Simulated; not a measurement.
# Charge state −2 of O_i (4-fold void) in SnO2 (P4_2/mnm)

Aim: the structure, spin and electronic states of O_i (4-fold void) in SnO2 (P4_2/mnm) with charge −2. The model is a cell of 36 host atoms with 1 O put in.

Method: plane-wave PAW DFT, PBEsol; relaxation and single points of a defect supercell at fixed charge in a uniform background.

**1. The structure**

The cell holds 37 atoms: 12 Sn and 25 O. Cell: a = 6.744 Å, b = 6.744 Å, c = 9.637 Å, α = 90.0°, β = 90.0°, γ = 90.0°. It derives from SnO2 (space group P4_2/mnm). Nearest the centre at fractional (0.250, 0.250, 0.750): O37 at 0.00 Å, O35 at 1.91 Å, O33 at 1.91 Å, O31 at 1.91 Å, O30 at 1.91 Å, Sn28 at 2.52 Å, Sn27 at 2.52 Å, Sn26 at 2.52 Å. The cell carries charge −2.

Known beforehand: the electronic dielectric constant, (4.59, 4.59, 4.90), and the static one, (13.49, 13.49, 10.42), computed on the host (DFPT, PBEsol).

The cell's shortest repeat is 6.7 Å.

**2. Relaxing the atoms, PBEsol**

The atoms start from small random displacements, which break the site symmetry. Forces are taken at one point at (¼, ¼, ¼). The cell holds 2 electrons more than the neutral one, with a uniform background that keeps it neutral on the whole.

qm2.relax/input.yaml

```yaml
crystal:
  lattice:
    - [4.76840094, 4.76840094, 0.0]
    - [-4.76840094, 4.76840094, 0.0]
    - [0.0, 0.0, 9.63728466]
  atoms:
    - { symbol: Sn, position: [0.0, 0.5, 0.16666667] }
    - { symbol: Sn, position: [0.5, 0.0, 0.16666667] }
    - { symbol: Sn, position: [0.0, 0.0, 0.0] }
    - { symbol: Sn, position: [0.5, 0.5, 0.0] }
    - { symbol: O, position: [0.0, 0.80625417, 0.16666667] }
    - { symbol: O, position: [0.5, 0.30625417, 0.16666667] }
    - { symbol: O, position: [0.0, 0.19374583, 0.16666667] }
    - { symbol: O, position: [0.5, 0.69374583, 0.16666667] }
    - { symbol: O, position: [0.30625417, 0.0, 0.0] }
    - { symbol: O, position: [0.80625417, 0.5, 0.0] }
    - { symbol: O, position: [0.19374583, 0.5, 0.0] }
    - { symbol: O, position: [0.69374583, 0.0, 0.0] }
    - { symbol: Sn, position: [0.0, 0.5, 0.5] }
    - { symbol: Sn, position: [0.5, 0.0, 0.5] }
    - { symbol: Sn, position: [0.0, 0.0, 0.33333333] }
    - { symbol: Sn, position: [0.5, 0.5, 0.33333333] }
    - { symbol: O, position: [0.0, 0.80625417, 0.5] }
    - { symbol: O, position: [0.5, 0.30625417, 0.5] }
    - { symbol: O, position: [0.0, 0.19374583, 0.5] }
    - { symbol: O, position: [0.5, 0.69374583, 0.5] }
    - { symbol: O, position: [0.30625417, 0.0, 0.33333333] }
    - { symbol: O, position: [0.80625417, 0.5, 0.33333333] }
    - { symbol: O, position: [0.19374583, 0.5, 0.33333333] }
    - { symbol: O, position: [0.69374583, 0.0, 0.33333333] }
    - { symbol: Sn, position: [0.0, 0.5, 0.83333333] }
    - { symbol: Sn, position: [0.5, 0.0, 0.83333333] }
    - { symbol: Sn, position: [0.0, 0.0, 0.66666667] }
    - { symbol: Sn, position: [0.5, 0.5, 0.66666667] }
    - { symbol: O, position: [0.0, 0.80625417, 0.83333333] }
    - { symbol: O, position: [0.5, 0.30625417, 0.83333333] }
    - { symbol: O, position: [0.0, 0.19374583, 0.83333333] }
    - { symbol: O, position: [0.5, 0.69374583, 0.83333333] }
    - { symbol: O, position: [0.30625417, 0.0, 0.66666667] }
    - { symbol: O, position: [0.80625417, 0.5, 0.66666667] }
    - { symbol: O, position: [0.19374583, 0.5, 0.66666667] }
    - { symbol: O, position: [0.69374583, 0.0, 0.66666667] }
    - { symbol: O, position: [0.25, 0.25, 0.75] }
  host:
    repeats: [1, 1, 3]
    atoms:
      - { symbol: Sn, position: [0.0, 0.5, 0.5] }
      - { symbol: Sn, position: [0.5, 0.0, 0.5] }
      # ... 10 more atoms of the perfect host
total_charge: -2
basis:
  ecutwfc: 420
  xc_grid: 2
hamiltonian:
  xc: pbesol
kpoints:
  mp_grid: { grid: [1, 1, 1], shift: [0.25, 0.25, 0.25] }
scf:
  occupations: { method: fixed }
  max_iter: 60
output:
  forces: true
  charged_corrections:
    epsilon: [4.59, 4.59, 4.9]
    static_epsilon: [13.49, 13.49, 10.42]
    defect_position: [0.25, 0.25, 0.75]
relax:
  f_tol: 0.02
  max_steps: 80
  random_displacement: { seed: 170 }
checkpoint:
  write: "../qm2.relax.run"
  compress: false
  write_wavefunctions: true
  write_every: 100000
```

On the command line:

```console
> dft run input.yaml --threads 2 --pin off --max-ram 3768MiB --backend cpu --events-out ev --progress --plain --runs-dir out
```

Numbers of over 12 decimals in the logs are rounded to 6 here.

The log of the run:

```text
[... repeated set-up lines and file paths are left out, and long positions are rounded to six places ...]
Engine: dft, aarch64-unknown-linux-gnu
Pseudopotentials: kind: paw
Pseudopotential: Sn, paw, valence charge 14, recommended cutoff 420 eV (normal), Sn.paw
Pseudopotential: O, paw, valence charge 6, recommended cutoff 420 eV (normal), O.paw
Functional definition: PBEsol
  exchange = pbesol_x
  correlation = pbesol_c
Crystal: 37 atoms, lattice volume = 438.258 Å³
Basis set: ecut = 420 eV, 8561 PW (Γ), exchange–correlation on 96×96×144 points (8 copies of the dense FFT grid, shifted against one another)
Bands: 197, of which v1, the nominal top of the filled ones, is band 160 counted from 1 (159 counted from 0)
Symmetry: 1 space group operations
k-points: 1
Non-local potential: Sn, projectors of the file, l = 0: 2, l = 1: 2, l = 2: 2, l = 3: 2
Non-local potential: O, projectors of the file, l = 0: 2, l = 1: 2, l = 2: 1
PAW form: soft (Blöchl's): semilocal exchange-correlation on the pseudo side does not see the compensation charge
PAW frozen core: Sn, regenerated for the run's functional, and the local potential with it (the file was generated under x = pbe(κ = 0.804, μ = 0.219515), c = pbe(β = 0.066725))
PAW frozen core: O, regenerated for the run's functional, and the local potential with it (the file was generated under x = pbe(κ = 0.804, μ = 0.219515), c = pbe(β = 0.066725))
PAW one-centre angular grid: Sn, 590 points (default); XC on 64 Gauss nodes
PAW one-centre angular grid: O, 110 points (default); XC on 64 Gauss nodes
Initial density: superposition of atomic densities (neutral atoms scaled as one to the charged cell's electrons: chi_scale 0, normalization atom), corrected by the library's trained network
Initial wavefunctions: pseudopotential atomic-orbital guess
Functional: x = pbesol(κ = 0.804, μ = 0.123457), c = pbesol(β = 0.046)
SCF iter   1: F=—  HF=-85386.933061 eV  |F-HF|=—  |Δ(HF+E_count)|=         —  Δρ=4.81e-2  dr2=1.46e1  ethr=1.77e-3  ⟨swp⟩=5.0  Hψ=608  notcnv=0  defer=33
preconditioner: auto → Resta (q_TF=auto, 2.589 Å⁻¹)  ε∞=3.8  [insulator: Δε(μ)=0.607 eV  Ē_g=19.056 eV  n_scr=122 (ndim 8)  ℏωp=31.7 eV  f_vac=0.027  ε∞_Penn≈3.8]
SCF iter   2: F=—  HF=-85389.943783 eV  |F-HF|=—  |Δ(HF+E_count)|=    3.01e0  Δρ=1.08e-1  dr2=9.11e1  ethr=1.77e-3  ⟨swp⟩=4.0  Hψ=303  notcnv=0  defer=34  recentre
SCF iter   3: F=—  HF=-85385.725629 eV  |F-HF|=—  |Δ(HF+E_count)|=    4.22e0  Δρ=2.63e-2  dr2=4.55e0  ethr=1.77e-3  ⟨swp⟩=3.0  Hψ=298  notcnv=0  defer=33
SCF iter   4: F=—  HF=-85385.245769 eV  |F-HF|=—  |Δ(HF+E_count)|=   4.80e-1  Δρ=2.43e-2  dr2=1.43e0  ethr=1.42e-3  ⟨swp⟩=2.0  Hψ=216  notcnv=0  defer=35
SCF iter   5: F=—  HF=-85385.174501 eV  |F-HF|=—  |Δ(HF+E_count)|=   7.13e-2  Δρ=1.16e-2  dr2=3.39e-1  ethr=4.46e-4  ⟨swp⟩=2.0  Hψ=216  notcnv=0  defer=35
SCF iter   6: F=—  HF=-85385.145917 eV  |F-HF|=—  |Δ(HF+E_count)|=   2.86e-2  Δρ=8.18e-3  dr2=2.07e-1  ethr=1.06e-4  ⟨swp⟩=2.0  Hψ=171  notcnv=0  defer=35
SCF iter   7: F=—  HF=-85385.131045 eV  |F-HF|=—  |Δ(HF+E_count)|=   1.49e-2  Δρ=2.76e-3  dr2=1.67e-2  ethr=6.46e-5  ⟨swp⟩=2.0  Hψ=171  notcnv=0  defer=35
SCF iter   8: F=—  HF=-85385.127890 eV  |F-HF|=—  |Δ(HF+E_count)|=   3.16e-3  Δρ=7.09e-4  dr2=1.78e-3  ethr=5.21e-6  ⟨swp⟩=2.0  Hψ=247  notcnv=0  defer=35
SCF iter   9: F=—  HF=-85385.127603 eV  |F-HF|=—  |Δ(HF+E_count)|=   2.87e-4  Δρ=9.99e-4  dr2=2.60e-3  ethr=5.57e-7  ⟨swp⟩=2.0  Hψ=270  notcnv=0  defer=32
SCF iter  10: F=—  HF=-85385.127535 eV  |F-HF|=—  |Δ(HF+E_count)|=   6.74e-5  Δρ=3.95e-4  dr2=3.11e-4  ethr=5.57e-7  ⟨swp⟩=2.0  Hψ=172  notcnv=0  defer=29
SCF iter  11: F=—  HF=-85385.127541 eV  |F-HF|=—  |Δ(HF+E_count)|=   5.25e-6  Δρ=8.87e-5  dr2=2.57e-5  ethr=9.72e-8  ⟨swp⟩=1.0  Hψ=169  notcnv=0  defer=31
SCF iter  12: F=-85385.127541 eV  HF=-85385.127547 eV  |F-HF|=6.00e-6  |Δ(HF+E_count)|=   6.46e-6  Δρ=4.92e-5  dr2=9.41e-6  ethr=3.12e-9  ⟨swp⟩=4.0  Hψ=596  notcnv=0
SCF 1 converged in 12 iterations: F = -85385.127541 eV  dr2 = 9.41e-6
  greatest PAW one-centre occupation: 0.997 electrons in one spin orbital (limit 2), on the Sn atom at site 2 (counted from 0), in its partial waves of l = 2
relax step   1: F+E_penalty+E_count = -85385.12754104 eV  Δ(F+E_penalty+E_count) = +0.000e0 eV  max|allowed force component| = 3.808e0 eV/Å  Δτ_max = 0.0000 Å  (12 SCF iters, dr2 threshold 1.00e-5 eV, accepted)
[... the SCF cycles and remarks between the steps are left out from here to the last step ...]
relax step   2: F+E_penalty+E_count = -85388.54298952 eV  Δ(F+E_penalty+E_count) = -3.415e0 eV  max|allowed force component| = 2.249e0 eV/Å  Δτ_max = 0.1981 Å  (12 SCF iters, dr2 threshold 1.00e-4 eV, accepted)
relax step   3: F+E_penalty+E_count = -85390.69386199 eV  Δ(F+E_penalty+E_count) = -2.151e0 eV  max|allowed force component| = 1.747e0 eV/Å  Δτ_max = 0.1921 Å  (10 SCF iters, dr2 threshold 1.00e-4 eV, accepted)
relax step   4: F+E_penalty+E_count = -85391.98254323 eV  Δ(F+E_penalty+E_count) = -1.289e0 eV  max|allowed force component| = 5.582e-1 eV/Å  Δτ_max = 0.2000 Å  (7 SCF iters, dr2 threshold 1.00e-4 eV, accepted)
relax step   5: F+E_penalty+E_count = -85392.09949992 eV  Δ(F+E_penalty+E_count) = -1.170e-1 eV  max|allowed force component| = 2.478e-1 eV/Å  Δτ_max = 0.0845 Å  (6 SCF iters, dr2 threshold 3.18e-5 eV, accepted)
relax step   6: F+E_penalty+E_count = -85392.13815071 eV  Δ(F+E_penalty+E_count) = -3.865e-2 eV  max|allowed force component| = 1.895e-1 eV/Å  Δτ_max = 0.2000 Å  (7 SCF iters, dr2 threshold 6.27e-6 eV, accepted)
relax step   7: F+E_penalty+E_count = -85392.16578754 eV  Δ(F+E_penalty+E_count) = -2.764e-2 eV  max|allowed force component| = 8.340e-2 eV/Å  Δτ_max = 0.0901 Å  (7 SCF iters, dr2 threshold 7.08e-6 eV, accepted)
relax step   8: F+E_penalty+E_count = -85392.16755907 eV  Δ(F+E_penalty+E_count) = -1.772e-3 eV  max|allowed force component| = 2.033e-2 eV/Å  Δτ_max = 0.0141 Å  (6 SCF iters, dr2 threshold 1.35e-6 eV, accepted)
SCF iter   1: F=—  HF=-85392.167815 eV  |F-HF|=—  |Δ(HF+E_count)|=         —  Δρ=2.52e-4  dr2=1.06e-4  ethr=2.77e-7  ⟨swp⟩=5.0  Hψ=435  notcnv=0  defer=35
SCF iter   2: F=—  HF=-85392.167797 eV  |F-HF|=—  |Δ(HF+E_count)|=   1.83e-5  Δρ=1.22e-4  dr2=2.35e-5  ethr=3.32e-8  ⟨swp⟩=2.0  Hψ=358  notcnv=0  defer=33
SCF iter   3: F=—  HF=-85392.167667 eV  |F-HF|=—  |Δ(HF+E_count)|=   1.29e-4  Δρ=5.20e-5  dr2=1.05e-5  ethr=7.33e-9  ⟨swp⟩=2.0  Hψ=315  notcnv=0  defer=33
SCF iter   4: F=—  HF=-85392.167666 eV  |F-HF|=—  |Δ(HF+E_count)|=   1.74e-6  Δρ=1.36e-5  dr2=7.98e-7  ethr=3.28e-9  ⟨swp⟩=2.0  Hψ=241  notcnv=0  defer=33
SCF iter   5: F=—  HF=-85392.167665 eV  |F-HF|=—  |Δ(HF+E_count)|=   3.81e-8  Δρ=7.55e-6  dr2=2.32e-7  ethr=2.50e-10  ⟨swp⟩=2.0  Hψ=253  notcnv=0  defer=33
SCF iter   6: F=-85392.167665 eV  HF=-85392.167665 eV  |F-HF|=4.10e-9  |Δ(HF+E_count)|=   3.75e-8  Δρ=2.23e-6  dr2=1.68e-8  ethr=3.13e-11  ⟨swp⟩=5.0  Hψ=599  notcnv=0
SCF 9 converged in 6 iterations: F = -85392.167665 eV  dr2 = 1.68e-8
relax step   9: F+E_penalty+E_count = -85392.16766544 eV  Δ(F+E_penalty+E_count) = -1.064e-4 eV  max|allowed force component| = 3.115e-3 eV/Å  Δτ_max = 0.0021 Å  (6 SCF iters, accepted)
NSCF: frozen V_eff on 1 k-points
the band table was solved once a step of the walk had ended and its energy, with any forces and stress, was formed, with the checks that follow a solve (909 applications of the Hamiltonian). They found nothing against the state; [...]
SCF converged after 6 iterations
Free energy (F): -85392.167665 eV
Harris-Foulkes:  -85392.167665 eV  (|F-HF|=4.10e-9)
Internal energy: -85392.167665 eV  (E = F + TS)
E sigma→0 (E₀):  -85392.167665 eV
Fermi energy:    10.439497 eV
--- Per-component energies (eV) ---
  E_band       = -707.184883
  E_kinetic    = 6684.440832
  E_local      = -17186.421206  (includes V_loc(G=0)·N_el)
  E_nonlocal   = 885.895631
  E_hartree    = 8880.833747
  E_xc         = -6357.283985
  E_vxc        = -3492.532103  (∫ρ·V_xc dr)
  E_paw        = -52728.990301  (= ΣΔE_a)
  E_vpaw       = -5360.296561  (= ΣTr[D̂ρ^β])
  E_aug_tail   = 0.061377  (compensation charges beyond the density's cutoff)
  E_ewald      = -25575.004036
  E_core_change = 4.300275  (= ΣΔE_core)
  E_smearing   = -0.000000  (= −TS)
  E_closure    = 0.000000  (closes the sum)
  E_deformation_potential = -35.434568  (in the stress; not in F)
  Σ components = -85392.167665   (vs F -85392.167665, Δ=0.00e0)
--- Forces (eV/Å), atoms counted from 1 ---
  atom   1  Sn     0.00033606     0.00084933     0.00092839
  atom   2  Sn    -0.00005989     0.00004246     0.00131962
  atom   3  Sn     0.00122180     0.00018799    -0.00004478
  atom   4  Sn    -0.00059128     0.00018033     0.00090069
  atom   5  O     -0.00048651     0.00051918    -0.00125290
  atom   6  O      0.00041664    -0.00032212    -0.00017719
  atom   7  O      0.00015509    -0.00041986    -0.00122565
  atom   8  O     -0.00006522     0.00060531    -0.00044301
  atom   9  O      0.00083043    -0.00018934    -0.00001437
  atom  10  O     -0.00018034    -0.00074454     0.00001033
  atom  11  O     -0.00085881     0.00001127    -0.00003748
  atom  12  O     -0.00109595    -0.00063584    -0.00086832
  atom  13  Sn    -0.00064854    -0.00046048     0.00032726
  atom  14  Sn     0.00062597    -0.00064958    -0.00024757
  atom  15  Sn     0.00016157    -0.00058682     0.00089724
  atom  16  Sn     0.00001284     0.00085109     0.00009351
  atom  17  O      0.00019477    -0.00034973     0.00098980
  atom  18  O      0.00026787    -0.00072903     0.00034924
  atom  19  O     -0.00109424     0.00137404     0.00080622
  atom  20  O     -0.00037672     0.00066387    -0.00024786
  atom  21  O      0.00019003     0.00002366     0.00048810
  atom  22  O     -0.00061843    -0.00043863     0.00069426
  atom  23  O      0.00034714    -0.00013701     0.00022917
  atom  24  O      0.00015466     0.00030191     0.00040566
  atom  25  Sn     0.00016203     0.00268136    -0.00311544
  atom  26  Sn    -0.00005500    -0.00036189     0.00142806
  atom  27  Sn     0.00111867    -0.00193356    -0.00033926
  atom  28  Sn     0.00157385     0.00073493    -0.00240967
  atom  29  O      0.00004976     0.00042669    -0.00071146
  atom  30  O     -0.00002511     0.00013460    -0.00003686
  atom  31  O      0.00106059    -0.00065901     0.00205780
  atom  32  O     -0.00085342    -0.00036807     0.00027914
  atom  33  O      0.00054004    -0.00043181    -0.00074187
  atom  34  O      0.00061924     0.00043642    -0.00019410
  atom  35  O     -0.00257800     0.00099916     0.00017699
  atom  36  O      0.00003679    -0.00009654     0.00047364
  atom  37  O     -0.00046206    -0.00151890    -0.00075028
  max |Σ_I F_I| component: 2.63e-5 eV/Å
--- Charged-cell corrections in eV (Makov–Payne, q = -2.000 e, ε = [13.490, 13.490, 10.420]) ---
  F (periodic)     = -85392.167665  (uncorrected; the corrections below are reported, never added to it)
  E_corr1          = +0.791434  (monopole, q²α_M/2ε̄L, of the cell on which ε is isotropic)
  F Makov-Payne    = -85391.376232  (F + E_corr1; no measured alignment; for a localised charge, not one spread in a band: unchecked)
  no potential alignment in this run, which stands beside a crystal: run the host's input off dft write-host-input, and read the two finished runs by dft place-levels (neither reads a slab, a wire or a sheet, whose cell leaves a vacuum)
--- Band table (eV) ---
  k-point 0: bands = ["-11.7557", "-11.7094", "-11.6768", "-11.6133", [... 189 left out ...] "19.7750", "19.9166", "20.0144", "20.1760"]
--- Relaxed structure (9 steps of the walk, 9 accepted, 0 SCFs on fresh bases) ---
  F+E_penalty+E_count = -85392.16766544 eV   max|allowed force component| = 3.115e-3 eV/Å
  atoms:
    - { symbol: Sn, position: [0.010589, 0.499361, 0.164158] }
    - { symbol: Sn, position: [0.489285, -0.007126, 0.166848] }
    - { symbol: Sn, position: [-0.007638, -0.014326, 0.002418] }
    - { symbol: Sn, position: [0.514725, 0.499723, 0.001245] }
    - { symbol: O, position: [0.013144, 0.806655, 0.173119] }
    - { symbol: O, position: [0.506215, 0.299984, 0.166773] }
    - { symbol: O, position: [0.001091, 0.192423, 0.166380] }
    - { symbol: O, position: [0.491796, 0.686220, 0.170932] }
    - { symbol: O, position: [0.302531, 0.003021, -0.002416] }
    - { symbol: O, position: [0.819409, 0.521014, 0.001732] }
    - { symbol: O, position: [0.204830, 0.494131, 0.000285] }
    - { symbol: O, position: [0.684412, -0.037699, 0.008288] }
    - { symbol: Sn, position: [-0.011250, 0.520588, 0.500388] }
    - { symbol: Sn, position: [0.518339, -0.018933, 0.500841] }
    - { symbol: Sn, position: [0.000915, 0.010673, 0.336565] }
    - { symbol: Sn, position: [0.501610, 0.489406, 0.335510] }
    - { symbol: O, position: [-0.025138, 0.828537, 0.499326] }
    - { symbol: O, position: [0.499269, 0.291423, 0.498678] }
    - { symbol: O, position: [0.000349, 0.209162, 0.497146] }
    - { symbol: O, position: [0.527004, 0.676993, 0.498415] }
    - { symbol: O, position: [0.308496, -0.005648, 0.337804] }
    - { symbol: O, position: [0.808761, 0.499489, 0.327142] }
    - { symbol: O, position: [0.195142, 0.500040, 0.334218] }
    - { symbol: O, position: [0.693481, -0.000374, 0.326999] }
    - { symbol: Sn, position: [0.017648, 0.485212, 0.823024] }
    - { symbol: Sn, position: [0.507703, -0.003951, 0.831866] }
    - { symbol: Sn, position: [0.023986, 0.032265, 0.677051] }
    - { symbol: Sn, position: [0.467561, 0.473601, 0.671615] }
    - { symbol: O, position: [0.008868, 0.805002, 0.833479] }
    - { symbol: O, position: [0.546936, 0.298797, 0.845702] }
    - { symbol: O, position: [-0.078791, 0.184004, 0.857492] }
    - { symbol: O, position: [0.498099, 0.684117, 0.833391] }
    - { symbol: O, position: [0.325186, -0.045042, 0.660908] }
    - { symbol: O, position: [0.801104, 0.491347, 0.667407] }
    - { symbol: O, position: [0.191493, 0.601359, 0.642509] }
    - { symbol: O, position: [0.706151, 0.000819, 0.667221] }
    - { symbol: O, position: [0.213476, 0.279120, 0.737697] }
```

The job ended after 60 s (2 threads of Arm Neoverse V2, shared host; peak memory 0.8 GiB; 1.9 min of CPU time).

Relaxation path:

```csv
step,energy less that of the first step (eV),largest force component (eV/Å)
1,0.0000,3.8080
2,-3.4154,2.2494
3,-5.5663,1.7473
4,-6.8550,0.5582
5,-6.9720,0.2478
6,-7.0106,0.1895
7,-7.0382,0.0834
8,-7.0400,0.0203
9,-7.0401,0.0031
```

The atoms that moved most (Å, from the sites as typed, ahead of the random displacement, the mean shift of all atoms taken out):

```csv
atom,dx,dy,dz,length
O35,-0.500,0.472,-0.236,0.727
O31,-0.335,-0.423,0.230,0.587
O37,-0.319,-0.036,-0.122,0.343
O30,0.254,0.187,0.116,0.336
O33,0.299,-0.126,-0.059,0.330
Sn27,-0.045,0.267,0.097,0.288
Sn28,-0.035,-0.282,0.045,0.287
O12,0.129,-0.225,0.077,0.271
```

The relaxed structure:

```xyz
37
Lattice="4.7684 4.7684 0.0000 -4.7684 4.7684 0.0000 0.0000 0.0000 9.6373" Properties=species:S:1:pos:R:3 pbc="T T T"
Sn   -2.3307    2.4316    1.5820
Sn    2.3671    2.2991    1.6080
Sn    0.0319   -0.1047    0.0233
Sn    0.0715    4.8373    0.0120
O    -3.7838    3.9091    1.6684
O     0.9834    3.8443    1.6072
O    -0.9123    0.9228    1.6034
O    -0.9271    5.6173    1.6473
O     1.4282    1.4570   -0.0233
O     1.4229    6.3917    0.0167
O    -1.3795    3.3329    0.0028
O     3.4433    3.0838    0.0799
Sn   -2.5360    2.4287    4.8224
Sn    2.5619    2.3814    4.8267
Sn   -0.0465    0.0553    3.2436
Sn    0.0582    4.7256    3.2334
O    -4.0707    3.8309    4.8121
O     0.9911    3.7703    4.8059
O    -0.9957    0.9990    4.7911
O    -0.7152    5.7411    4.8034
O     1.4980    1.4441    3.2555
O     1.4747    6.2383    3.1528
O    -1.4539    3.3149    3.2210
O     3.3086    3.3050    3.1514
Sn   -2.2295    2.3978    7.9317
Sn    2.4398    2.4021    8.0169
Sn   -0.0395    0.2682    6.5249
Sn   -0.0288    4.4878    6.4725
O    -3.7963    3.8809    8.0325
O     1.1832    4.0328    8.1503
O    -1.2531    0.5017    8.2639
O    -0.8870    5.6373    8.0316
O     1.7654    1.3358    6.3694
O     1.4770    6.1629    6.4320
O    -1.9544    3.7806    6.1920
O     3.3633    3.3711    6.4302
O    -0.3130    2.3489    7.1094
```

The largest force component ends at 0.0031 eV/Å, within the tolerance of 0.02 eV/Å. The energy fell by 7.04 eV, counted from the randomly displaced start.

Neighbours of O37 at the end:

```
atom  distance (Å)
Sn25         2.086
Sn27         2.178
Sn28         2.250
 O35         2.363
 O31         2.373
 O33         2.428
 O30         2.481
 O19         2.768
```

[end of part 1 of 2]

[Logs are printed without paths, hosts, clocks, repeated set-up lines and the standing remarks that a program may print on its own settings, such as how far it seeks lower states.]

[Hosts, paths, dates, database ids (printed as entryN), source tags and the programs' standing remarks are cut or masked in the printed files.]

[A defect's name tells the site on which it was built; relaxed atoms can leave that site.]

[For some hosts the program warned that the k-mesh of the response run may be too coarse for force constants and the static dielectric constant; such warnings are not shown here.]
